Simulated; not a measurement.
## Te_S in SrAl2S4 (Cccm), charge +1

One charge state (+1) of a substitutional impurity in SrAl2S4 (Cccm), run in a cell of 56 host atoms with 1 S taken out and 1 Te put in.

Calculated with an electronic-structure code; plane-wave PAW DFT, PBEsol; relaxation and single points of a defect supercell at fixed charge in a uniform background.

### Step 1. The starting structure

The cell holds 56 atoms: 8 Sr, 16 Al, 31 S and 1 Te. Cell: a = 14.695 Å, b = 11.978 Å, c = 11.937 Å, α = 75.8°, β = 52.2°, γ = 52.0°. It derives from SrAl2S4 (space group Cccm). Nearest the centre at fractional (0.417, 0.417, 0.833): Te54 at 0.00 Å, Al12 at 2.27 Å, Al14 at 2.27 Å, Sr6 at 3.11 Å, Sr8 at 3.11 Å, S48 at 3.44 Å, S49 at 3.45 Å, S52 at 3.45 Å. The cell carries charge +1.

Known beforehand: the electronic dielectric constant, (5.15, 4.65, 4.64), and the static one, (9.32, 8.46, 7.92), from a response run on this crystal (DFPT, PBEsol) at that run's own cell.

The cell's shortest repeat is 11.8 Å.

The run is spin-polarised, with the moment locked to 1 μB.

### Step 2. Relaxing the atoms, PBEsol

Random displacements of about 0.05 Å break the site symmetry at the start, so that the relaxation can reach a distorted minimum if there is one. Forces are taken at one point at (¼, ¼, ¼). The cell holds 1 electron fewer than the neutral one, with a uniform background that keeps it neutral on the whole. The electron count is odd, so at least one spin is unpaired; this run locks the moment at 1 μB.

qp1_M1.relax/input.yaml

```yaml
crystal:
  lattice:
    - [0.0, 10.36681709, 10.41477452]
    - [5.91708563, 0.0, 10.41477452]
    - [5.91708563, 10.36681709, 0.0]
  atoms:
    - { symbol: Sr, position: [0.375, 0.875, 0.125] }
    - { symbol: Sr, position: [0.375, 0.875, 0.625] }
    - { symbol: Sr, position: [0.875, 0.375, 0.125] }
    - { symbol: Sr, position: [0.875, 0.375, 0.625] }
    - { symbol: Sr, position: [0.125, 0.625, 0.375] }
    - { symbol: Sr, position: [0.125, 0.625, 0.875] }
    - { symbol: Sr, position: [0.625, 0.125, 0.375] }
    - { symbol: Sr, position: [0.625, 0.125, 0.875] }
    - { symbol: Al, position: [0.11860939, 0.88139061, 0.11981368] }
    - { symbol: Al, position: [0.11860939, 0.88139061, 0.61981368] }
    - { symbol: Al, position: [0.61860939, 0.38139061, 0.11981368] }
    - { symbol: Al, position: [0.61860939, 0.38139061, 0.61981368] }
    - { symbol: Al, position: [0.38139061, 0.61860939, 0.38018632] }
    - { symbol: Al, position: [0.38139061, 0.61860939, 0.88018632] }
    - { symbol: Al, position: [0.88139061, 0.11860939, 0.38018632] }
    - { symbol: Al, position: [0.88139061, 0.11860939, 0.88018632] }
    - { symbol: Al, position: [0.36981368, 0.13018632, 0.36860939] }
    - { symbol: Al, position: [0.36981368, 0.13018632, 0.86860939] }
    - { symbol: Al, position: [0.86981368, 0.63018632, 0.36860939] }
    - { symbol: Al, position: [0.86981368, 0.63018632, 0.86860939] }
    - { symbol: Al, position: [0.13018632, 0.36981368, 0.13139061] }
    - { symbol: Al, position: [0.13018632, 0.36981368, 0.63139061] }
    - { symbol: Al, position: [0.63018632, 0.86981368, 0.13139061] }
    - { symbol: Al, position: [0.63018632, 0.86981368, 0.63139061] }
    - { symbol: S, position: [0.32363615, 0.67636385, 0.09106717] }
    - { symbol: S, position: [0.32363615, 0.67636385, 0.59106717] }
    - { symbol: S, position: [0.82363615, 0.17636385, 0.09106717] }
    - { symbol: S, position: [0.82363615, 0.17636385, 0.59106717] }
    - { symbol: S, position: [0.17636385, 0.82363615, 0.40893283] }
    - { symbol: S, position: [0.17636385, 0.82363615, 0.90893283] }
    - { symbol: S, position: [0.67636385, 0.32363615, 0.40893283] }
    - { symbol: S, position: [0.67636385, 0.32363615, 0.90893283] }
    - { symbol: S, position: [0.34106717, 0.15893283, 0.07363615] }
    - { symbol: S, position: [0.34106717, 0.15893283, 0.57363615] }
    - { symbol: S, position: [0.84106717, 0.65893283, 0.07363615] }
    - { symbol: S, position: [0.84106717, 0.65893283, 0.57363615] }
    - { symbol: S, position: [0.15893283, 0.34106717, 0.42636385] }
    - { symbol: S, position: [0.15893283, 0.34106717, 0.92636385] }
    - { symbol: S, position: [0.65893283, 0.84106717, 0.42636385] }
    - { symbol: S, position: [0.65893283, 0.84106717, 0.92636385] }
    - { symbol: S, position: [0.41743096, 0.91743096, 0.33256904] }
    - { symbol: S, position: [0.41743096, 0.91743096, 0.83256904] }
    - { symbol: S, position: [0.91743096, 0.41743096, 0.33256904] }
    - { symbol: S, position: [0.91743096, 0.41743096, 0.83256904] }
    - { symbol: S, position: [0.08256904, 0.08256904, 0.16743096] }
    - { symbol: S, position: [0.08256904, 0.08256904, 0.66743096] }
    - { symbol: S, position: [0.58256904, 0.58256904, 0.16743096] }
    - { symbol: S, position: [0.58256904, 0.58256904, 0.66743096] }
    - { symbol: S, position: [0.08256904, 0.58256904, 0.16743096] }
    - { symbol: S, position: [0.08256904, 0.58256904, 0.66743096] }
    - { symbol: S, position: [0.58256904, 0.08256904, 0.16743096] }
    - { symbol: S, position: [0.58256904, 0.08256904, 0.66743096] }
    - { symbol: S, position: [0.41743096, 0.41743096, 0.33256904] }
    - { symbol: Te, position: [0.41743096, 0.41743096, 0.83256904] }
    - { symbol: S, position: [0.91743096, 0.91743096, 0.33256904] }
    - { symbol: S, position: [0.91743096, 0.91743096, 0.83256904] }
  host:
    repeats: [1, 1, 1]
    atoms:
      - { symbol: Sr, position: [0.375, 0.875, 0.125] }
      - { symbol: Sr, position: [0.375, 0.875, 0.625] }
      # ... 54 more atoms of the perfect host
total_charge: 1
basis:
  ecutwfc: 420
  xc_grid: 2
hamiltonian:
  xc: pbesol
kpoints:
  mp_grid: { grid: [1, 1, 1], shift: [0.25, 0.25, 0.25] }
magnetization:
  spin_polarized: true
  initial_magnetization: 1
  spin_locking: { lock_magnetization: hard }
scf:
  occupations: { method: fixed }
  max_iter: 60
output:
  forces: true
  charged_corrections:
    epsilon: [5.15, 4.65, 4.64]
    static_epsilon: [9.32, 8.46, 7.92]
    defect_position: [0.417431, 0.417431, 0.832569]
relax:
  f_tol: 0.02
  max_steps: 80
  random_displacement: { amplitude: 0.05, seed: 7836 }
checkpoint:
  write: "../qp1_M1.relax.run"
  compress: false
  write_wavefunctions: true
  write_every: 100000
```

Launch:

```console
dft run input.yaml --threads 4 --pin off --max-ram 7536MiB --backend cpu --events-out ev --progress --plain --runs-dir out
```

Numbers of over 12 decimals in the logs are rounded to 6 here.

What it wrote:

```text
[... repeated set-up lines and file paths are left out, and long positions are rounded to six places ...]
Engine: dft, aarch64-unknown-linux-gnu
Pseudopotentials: kind: paw
Pseudopotential: Sr, paw, valence charge 10, recommended cutoff 420 eV (normal), Sr.paw
Pseudopotential: Al, paw, valence charge 3, recommended cutoff 420 eV (normal), Al.paw
Pseudopotential: S, paw, valence charge 6, recommended cutoff 420 eV (normal), S.paw
Pseudopotential: Te, paw, valence charge 16, recommended cutoff 420 eV (normal), Te.paw
Functional definition: PBEsol
  exchange = pbesol_x
  correlation = pbesol_c
Crystal: 56 atoms, lattice volume = 1277.713 Å³
Basis set: ecut = 420 eV, 24919 PW (Γ), exchange–correlation on 200×162×160 points (8 copies of the dense FFT grid, shifted against one another)
Bands: 221, of which v1, the nominal top of the filled ones, is band 165 counted from 1 (164 counted from 0)
Symmetry: 1 space group operations
k-points: 1
Non-local potential: Sr, projectors of the file, l = 0: 3, l = 1: 2, l = 2: 2
Non-local potential: Al, projectors of the file, l = 0: 2, l = 1: 2, l = 2: 1
Non-local potential: S, projectors of the file, l = 0: 2, l = 1: 2, l = 2: 2
Non-local potential: Te, projectors of the file, l = 0: 2, l = 1: 2, l = 2: 2, l = 3: 2
PAW form: soft (Blöchl's): semilocal exchange-correlation on the pseudo side does not see the compensation charge
PAW frozen core: Sr, regenerated for the run's functional, and the local potential with it (the file was generated under x = pbe(κ = 0.804, μ = 0.219515), c = pbe(β = 0.066725))
PAW frozen core: Al, regenerated for the run's functional, and the local potential with it (the file was generated under x = pbe(κ = 0.804, μ = 0.219515), c = pbe(β = 0.066725))
PAW frozen core: S, regenerated for the run's functional, and the local potential with it (the file was generated under x = pbe(κ = 0.804, μ = 0.219515), c = pbe(β = 0.066725))
PAW frozen core: Te, regenerated for the run's functional, and the local potential with it (the file was generated under x = pbe(κ = 0.804, μ = 0.219515), c = pbe(β = 0.066725))
PAW one-centre angular grid: Sr, 110 points (default); XC on 64 Gauss nodes
PAW one-centre angular grid: Al, 110 points (default); XC on 64 Gauss nodes
PAW one-centre angular grid: S, 110 points (default); XC on 64 Gauss nodes
PAW one-centre angular grid: Te, 590 points (default); XC on 64 Gauss nodes
Initial density: superposition of atomic densities (chi_scale 0.1, normalization cell, long waves kept (reshape's long-wave potential 0.11 eV rms))
Starting moments: Σ|m| = 1 μB on 56 of 56 sites
Initial wavefunctions: pseudopotential atomic-orbital guess
Functional: x = pbesol(κ = 0.804, μ = 0.123457), c = pbesol(β = 0.046)
SCF iter   1: F=—  HF=-70760.273372 eV  |F-HF|=—  |Δ(HF+E_count)|=         —  Δρ=1.91e-2 (↑1.89e-2 ↓1.91e-2)  dr2=3.35e1  dr2_m=2.25e-2  M=1.000 μB ∫|m|=1.013 μB  β_m=0.30  ethr=3.10e-3  ⟨swp⟩=8.0  Hψ=1528  notcnv=0  defer=106
preconditioner: auto → Resta (q_TF=auto, 2.176 Å⁻¹)  ε∞=4.0  [insulator: Δε(μ)=0.053 eV  Ē_g=9.612 eV  n_scr=192 (ndim 8)  ℏωp=16.6 eV  f_vac=0.000  ε∞_Penn≈4.0]
spin=Collinear: Resta preconditioning applied to the charge; magnetization (m = ρ↑ − ρ↓) channel mixes plain (no charge-response kernel on spin).
SCF iter   2: F=—  HF=-70753.934758 eV  |F-HF|=—  |Δ(HF+E_count)|=    6.34e0  Δρ=1.35e-2 (↑1.35e-2 ↓1.35e-2)  dr2=1.70e1  dr2_m=7.44e-3  M=1.000 μB ∫|m|=1.016 μB  β_m=0.65  ethr=3.10e-3  ⟨swp⟩=4.5  Hψ=801  notcnv=0  defer=107
SCF iter   3: F=—  HF=-70747.785563 eV  |F-HF|=—  |Δ(HF+E_count)|=    6.15e0  Δρ=4.71e-3 (↑2.58e-3 ↓4.71e-3)  dr2=1.24e0  dr2_m=4.06e-2  M=1.000 μB ∫|m|=1.163 μB  β_m=0.68  ethr=3.10e-3  ⟨swp⟩=4.5  Hψ=1175  notcnv=0  defer=108
SCF iter   4: F=—  HF=-70747.631006 eV  |F-HF|=—  |Δ(HF+E_count)|=   1.55e-1  Δρ=2.44e-3 (↑1.37e-3 ↓2.44e-3)  dr2=2.63e-1  dr2_m=1.06e-2  M=1.000 μB ∫|m|=1.081 μB  β_m=0.73  ethr=3.77e-4  ⟨swp⟩=4.0  Hψ=513  notcnv=0  defer=109
SCF iter   5: F=—  HF=-70747.660907 eV  |F-HF|=—  |Δ(HF+E_count)|=   2.99e-2  Δρ=2.17e-3 (↑6.32e-4 ↓2.17e-3)  dr2=2.64e-1  dr2_m=1.15e-2  M=1.000 μB ∫|m|=1.090 μB  β_m=0.67  ethr=7.99e-5  ⟨swp⟩=4.0  Hψ=672  notcnv=0  defer=109
SCF iter   6: F=—  HF=-70747.651402 eV  |F-HF|=—  |Δ(HF+E_count)|=   9.50e-3  Δρ=1.91e-3 (↑2.59e-4 ↓1.91e-3)  dr2=1.70e-1  dr2_m=1.06e-2  M=1.000 μB ∫|m|=1.085 μB  β_m=0.83  ethr=7.99e-5  ⟨swp⟩=4.5  Hψ=452  notcnv=0  defer=109
SCF iter   7: F=—  HF=-70747.659847 eV  |F-HF|=—  |Δ(HF+E_count)|=   8.45e-3  Δρ=1.22e-3 (↑2.56e-4 ↓1.22e-3)  dr2=7.22e-2  dr2_m=3.65e-3  M=1.000 μB ∫|m|=1.078 μB  β_m=0.67  ethr=5.18e-5  ⟨swp⟩=4.0  Hψ=354  notcnv=0  defer=109
SCF iter   8: F=—  HF=-70747.656442 eV  |F-HF|=—  |Δ(HF+E_count)|=   3.41e-3  Δρ=7.10e-4 (↑1.17e-4 ↓7.10e-4)  dr2=2.06e-2  dr2_m=1.35e-3  M=1.000 μB ∫|m|=1.077 μB  β_m=0.84  ethr=2.19e-5  ⟨swp⟩=3.0  Hψ=350  notcnv=0  defer=109
SCF iter   9: F=—  HF=-70747.657470 eV  |F-HF|=—  |Δ(HF+E_count)|=   1.03e-3  Δρ=4.77e-4 (↑8.46e-5 ↓4.77e-4)  dr2=1.18e-2  dr2_m=6.17e-4  M=1.000 μB ∫|m|=1.079 μB  β_m=0.79  ethr=6.25e-6  ⟨swp⟩=3.5  Hψ=512  notcnv=0  defer=109
SCF iter  10: F=—  HF=-70747.657737 eV  |F-HF|=—  |Δ(HF+E_count)|=   2.67e-4  Δρ=2.44e-4 (↑3.85e-5 ↓2.44e-4)  dr2=2.48e-3  dr2_m=1.60e-4  M=1.000 μB ∫|m|=1.075 μB  β_m=0.71  ethr=3.59e-6  ⟨swp⟩=3.0  Hψ=478  notcnv=0  defer=109
SCF iter  11: F=—  HF=-70747.658686 eV  |F-HF|=—  |Δ(HF+E_count)|=   9.48e-4  Δρ=7.27e-5 (↑2.04e-5 ↓7.27e-5)  dr2=3.03e-4  dr2_m=1.57e-5  M=1.000 μB ∫|m|=1.077 μB  β_m=0.79  ethr=7.54e-7  ⟨swp⟩=1.0  Hψ=442  notcnv=0  defer=109
SCF iter  12: F=—  HF=-70747.658739 eV  |F-HF|=—  |Δ(HF+E_count)|=   5.28e-5  Δρ=5.28e-5 (↑9.19e-6 ↓5.28e-5)  dr2=9.30e-5  dr2_m=7.62e-6  M=1.000 μB ∫|m|=1.076 μB  β_m=0.75  ethr=9.22e-8  ⟨swp⟩=2.0  Hψ=512  notcnv=0  defer=109
SCF iter  13: F=—  HF=-70747.658746 eV  |F-HF|=—  |Δ(HF+E_count)|=   7.78e-6  Δρ=2.09e-5 (↑4.84e-6 ↓2.09e-5)  dr2=1.46e-5  dr2_m=1.18e-6  M=1.000 μB ∫|m|=1.076 μB  β_m=0.67  ethr=2.83e-8  ⟨swp⟩=2.0  Hψ=474  notcnv=0  defer=109
SCF iter  14: F=—  HF=-70747.658748 eV  |F-HF|=—  |Δ(HF+E_count)|=   1.83e-6  Δρ=1.20e-5 (↑2.23e-6 ↓1.20e-5)  dr2=6.38e-6  dr2_m=3.94e-7  M=1.000 μB ∫|m|=1.076 μB  β_m=0.83  ethr=3.04e-9  ⟨swp⟩=3.0  Hψ=1079  notcnv=0
SCF iter  15: F=-70747.658748 eV  HF=-70747.658749 eV  |F-HF|=3.80e-7  |Δ(HF+E_count)|=   5.71e-7  Δρ=3.36e-6 (↑8.01e-7 ↓3.36e-6)  dr2=5.36e-7  dr2_m=3.10e-8  M=1.000 μB ∫|m|=1.076 μB  ethr=1.94e-9  ⟨swp⟩=3.0  Hψ=944  notcnv=0
SCF 1 converged in 15 iterations: F = -70747.658748 eV  dr2 = 5.36e-7
  greatest PAW one-centre occupation: 0.999 electrons in one spin orbital (limit 2), on the Te atom at site 53 (counted from 0), in its partial waves of l = 2
relax step   1: F+E_penalty+E_count = -70747.65874841 eV  Δ(F+E_penalty+E_count) = +0.000e0 eV  max|allowed force component| = 6.380e0 eV/Å  Δτ_max = 0.0000 Å  (15 SCF iters, dr2 threshold 1.00e-5 eV, accepted)
[... the SCF cycles and remarks between the steps are left out from here to the last step ...]
relax step   2: F+E_penalty+E_count = -70749.25021219 eV  Δ(F+E_penalty+E_count) = -1.591e0 eV  max|allowed force component| = 8.858e-1 eV/Å  Δτ_max = 0.1935 Å  (8 SCF iters, dr2 threshold 1.00e-4 eV, accepted)
relax step   3: F+E_penalty+E_count = -70749.49622128 eV  Δ(F+E_penalty+E_count) = -2.460e-1 eV  max|allowed force component| = 2.027e-1 eV/Å  Δτ_max = 0.1256 Å  (6 SCF iters, dr2 threshold 4.90e-5 eV, accepted)
relax step   4: F+E_penalty+E_count = -70749.51383693 eV  Δ(F+E_penalty+E_count) = -1.762e-2 eV  max|allowed force component| = 4.023e-1 eV/Å  Δτ_max = 0.2000 Å  (7 SCF iters, dr2 threshold 2.57e-6 eV, accepted)
relax step   5: F+E_penalty+E_count = -70749.54610714 eV  Δ(F+E_penalty+E_count) = -3.227e-2 eV  max|allowed force component| = 4.526e-2 eV/Å  Δτ_max = 0.1097 Å  (7 SCF iters, dr2 threshold 1.01e-5 eV, accepted)
relax step   6: F+E_penalty+E_count = -70749.54817515 eV  Δ(F+E_penalty+E_count) = -2.068e-3 eV  max|allowed force component| = 2.109e-2 eV/Å  Δτ_max = 0.0164 Å  (7 SCF iters, accepted)
relax step   7: F+E_penalty+E_count = -70749.54702167 eV  Δ(F+E_penalty+E_count) = +1.153e-3 eV  max|allowed force component| = 5.285e-2 eV/Å  Δτ_max = 0.0267 Å  (7 SCF iters, rejected (line search))
SCF iter   1: F=—  HF=-70749.549543 eV  |F-HF|=—  |Δ(HF+E_count)|=         —  Δρ=2.47e-4 (↑2.32e-4 ↓2.47e-4)  dr2=5.06e-3  dr2_m=1.83e-5  M=1.000 μB ∫|m|=1.082 μB  β_m=0.30  ethr=1.29e-5  ⟨swp⟩=6.0  Hψ=1309  notcnv=0  defer=109
SCF iter   2: F=—  HF=-70749.548701 eV  |F-HF|=—  |Δ(HF+E_count)|=   8.42e-4  Δρ=1.68e-4 (↑1.59e-4 ↓1.68e-4)  dr2=2.05e-3  dr2_m=8.18e-6  M=1.000 μB ∫|m|=1.082 μB  β_m=0.57  ethr=1.54e-6  ⟨swp⟩=2.0  Hψ=460  notcnv=0  defer=109
SCF iter   3: F=—  HF=-70749.548129 eV  |F-HF|=—  |Δ(HF+E_count)|=   5.72e-4  Δρ=3.58e-5 (↑3.42e-5 ↓3.58e-5)  dr2=5.47e-5  dr2_m=5.73e-7  M=1.000 μB ∫|m|=1.083 μB  β_m=0.66  ethr=6.23e-7  ⟨swp⟩=2.0  Hψ=649  notcnv=0  defer=109
SCF iter   4: F=—  HF=-70749.549156 eV  |F-HF|=—  |Δ(HF+E_count)|=   1.03e-3  Δρ=9.16e-6 (↑8.93e-6 ↓9.16e-6)  dr2=4.32e-6  dr2_m=3.62e-8  M=1.000 μB ∫|m|=1.083 μB  β_m=0.73  ethr=1.66e-8  ⟨swp⟩=2.0  Hψ=656  notcnv=0  defer=107
SCF iter   5: F=—  HF=-70749.549157 eV  |F-HF|=—  |Δ(HF+E_count)|=   1.04e-6  Δρ=2.72e-6 (↑2.27e-6 ↓2.72e-6)  dr2=3.83e-7  dr2_m=7.73e-9  M=1.000 μB ∫|m|=1.083 μB  β_m=0.78  ethr=1.31e-9  ⟨swp⟩=2.0  Hψ=656  notcnv=0  defer=107
SCF iter   6: F=-70749.549157 eV  HF=-70749.549157 eV  |F-HF|=2.99e-8  |Δ(HF+E_count)|=   2.04e-7  Δρ=9.16e-7 (↑8.50e-7 ↓9.16e-7)  dr2=6.23e-8  dr2_m=2.83e-10  M=1.000 μB ∫|m|=1.083 μB  ethr=3.04e-11  ⟨swp⟩=5.0  Hψ=1416  notcnv=0
SCF 8 converged in 6 iterations: F = -70749.549157 eV  dr2 = 6.23e-8
relax step   8: F+E_penalty+E_count = -70749.54915729 eV  Δ(F+E_penalty+E_count) = -9.821e-4 eV  max|allowed force component| = 4.725e-3 eV/Å  Δτ_max = 0.0102 Å  (6 SCF iters, accepted)
NSCF: frozen V_eff on 1 k-points
the band table was solved once a step of the walk had ended and its energy, with any forces and stress, was formed, with the checks that follow a solve (2409 applications of the Hamiltonian). They found nothing against the state; [...]
SCF converged after 6 iterations
Stability checked in part: among states of this total moment the steps that led to this state did not find it unstable. No probe was made; neither looks for a lower state of another moment (fixed_total_moment; see scf.lower_state_search)
Magnetization: 1.0000 μB (165.0000 up, 164.0000 down)
Absolute magnetization: 1.0841 μB (∫|ρ↑−ρ↓|, with the PAW one-centre terms)
Spin contamination: 0.0012 ħ² per cell (⟨S²⟩ above its minimum at these occupations)
Per-site moments (μB) at R_I (Å): [(0.00248486, 1.249388), (0.000180705, 1.255036), (0.00193986, 1.252610), [... 53 left out ...]
Free energy (F): -70749.549157 eV
Harris-Foulkes:  -70749.549157 eV  (|F-HF|=2.99e-8)
Internal energy: -70749.549157 eV  (E = F + TS)
E sigma→0 (E₀):  -70749.549157 eV
Fermi energy:    4.597180 (↑ 4.574325, ↓ 4.597180) eV
--- Per-component energies (eV) ---
  E_band       = -1234.159278
  E_kinetic    = 5849.098292
  E_local      = -11853.061015  (includes V_loc(G=0)·N_el)
  E_nonlocal   = 2365.668656
  E_hartree    = 3960.763278
  E_xc         = -5120.865490
  E_vxc        = -4589.673975  (∫ρ·V_xc dr)
  E_paw        = -51127.913233  (= ΣΔE_a)
  E_vpaw       = -927.720481  (= ΣTr[D̂ρ^β])
  E_aug_tail   = -0.000193  (compensation charges beyond the density's cutoff)
  E_ewald      = -14826.915699
  E_core_change = 3.676247  (= ΣΔE_core)
  E_smearing   = -0.000000  (= −TS)
  E_closure    = -0.000000  (closes the sum)
  E_deformation_potential = 12.464990  (in the stress; not in F)
  Σ components = -70749.549157   (vs F -70749.549157, Δ=0.00e0)
--- Forces (eV/Å), atoms counted from 1 ---
  atom   1  Sr     0.00015754    -0.00123618    -0.00082997
  atom   2  Sr     0.00055027     0.00117382    -0.00116979
  [... 3 atoms left out ...]
  atom   6  Sr    -0.00089992    -0.00162937    -0.00402954
  [... 1 atom left out ...]
  atom   8  Sr    -0.00104839    -0.00080569     0.00035593
  [... 3 atoms left out ...]
  atom  12  Al    -0.00109827    -0.00036078     0.00286812
  [... 1 atom left out ...]
  atom  14  Al    -0.00105045    -0.00349384     0.00297389
  [... 13 atoms left out ...]
  atom  28  S     -0.00098149     0.00316546     0.00009874
  [... 1 atom left out ...]
  atom  30  S      0.00126883    -0.00190944     0.00089268
  [... 17 atoms left out ...]
  atom  48  S      0.00086515     0.00091407    -0.00352377
  atom  49  S      0.00226366    -0.00251571     0.00059031
  [... 2 atoms left out ...]
  atom  52  S      0.00074117    -0.00051467    -0.00034783
  [... 1 atom left out ...]
  atom  54  Te    -0.00179121     0.00170873    -0.00301457
  [... 2 atoms left out ...]
  max |Σ_I F_I| component: 2.61e-5 eV/Å
--- Charged-cell corrections in eV (Makov–Payne, q = +1.000 e, ε = [9.320, 8.460, 7.920]) ---
  F (periodic)     = -70749.549157  (uncorrected; the corrections below are reported, never added to it)
  E_corr1          = +0.223219  (monopole, q²α_M/2ε̄L, of the cell on which ε is isotropic)
  F Makov-Payne    = -70749.325938  (F + E_corr1; no measured alignment; for a localised charge, not one spread in a band: unchecked)
  no potential alignment in this run, which stands beside a crystal: run the host's input off dft write-host-input, and read the two finished runs by dft place-levels (neither reads a slab, a wire or a sheet, whose cell leaves a vacuum)
--- Band table (eV) ---
  k-point 0 ↑: bands = ["-30.8050", "-30.7693", "-30.7654", "-30.6453", [... 213 left out ...] "10.8091", "10.8692", "10.9358", "10.9771"]
  k-point 0 ↓: bands = ["-30.7270", "-30.7067", "-30.6986", "-30.6264", [... 213 left out ...] "10.8216", "10.8833", "10.9485", "10.9916"]
--- Relaxed structure (8 steps of the walk, 7 accepted, 0 SCFs on fresh bases) ---
  F+E_penalty+E_count = -70749.54915729 eV   max|allowed force component| = 4.725e-3 eV/Å
  atoms:
    - { symbol: Sr, position: [0.374560, 0.875380, 0.127449] }
    - { symbol: Sr, position: [0.374520, 0.878125, 0.623006] }
    [... 3 atoms left out ...]
    - { symbol: Sr, position: [0.096385, 0.645651, 0.891362] }
    [... 1 atom left out ...]
    - { symbol: Sr, position: [0.645912, 0.101410, 0.863789] }
    [... 3 atoms left out ...]
    - { symbol: Al, position: [0.644647, 0.376727, 0.605244] }
    [... 1 atom left out ...]
    - { symbol: Al, position: [0.380632, 0.634519, 0.879733] }
    [... 13 atoms left out ...]
    - { symbol: S, position: [0.838606, 0.169060, 0.585142] }
    [... 1 atom left out ...]
    - { symbol: S, position: [0.173659, 0.831566, 0.910181] }
    [... 17 atoms left out ...]
    - { symbol: S, position: [0.587684, 0.585465, 0.665913] }
    - { symbol: S, position: [0.079896, 0.582338, 0.169074] }
    [... 2 atoms left out ...]
    - { symbol: S, position: [0.586122, 0.076247, 0.665341] }
    [... 1 atom left out ...]
    - { symbol: Te, position: [0.405447, 0.412681, 0.833023] }
    [... 2 atoms left out ...]
```

It took 3.6 min on 4 threads of Arm Neoverse V1, shared host; peak memory 3.2 GiB; 14 min of CPU time.

[end of part 1 of 2]

[Logs are printed without paths, hosts, clocks, repeated set-up lines and the standing remarks that a program may print on its own settings, such as how far it seeks lower states.]

[Hosts, paths, dates, database ids (printed as entryN), source tags and the programs' standing remarks are cut or masked in the printed files.]

[A defect's name tells the site on which it was built; relaxed atoms can leave that site.]

[For some hosts the program warned that the k-mesh of the response run may be too coarse for force constants and the static dielectric constant; such warnings are not shown here.]
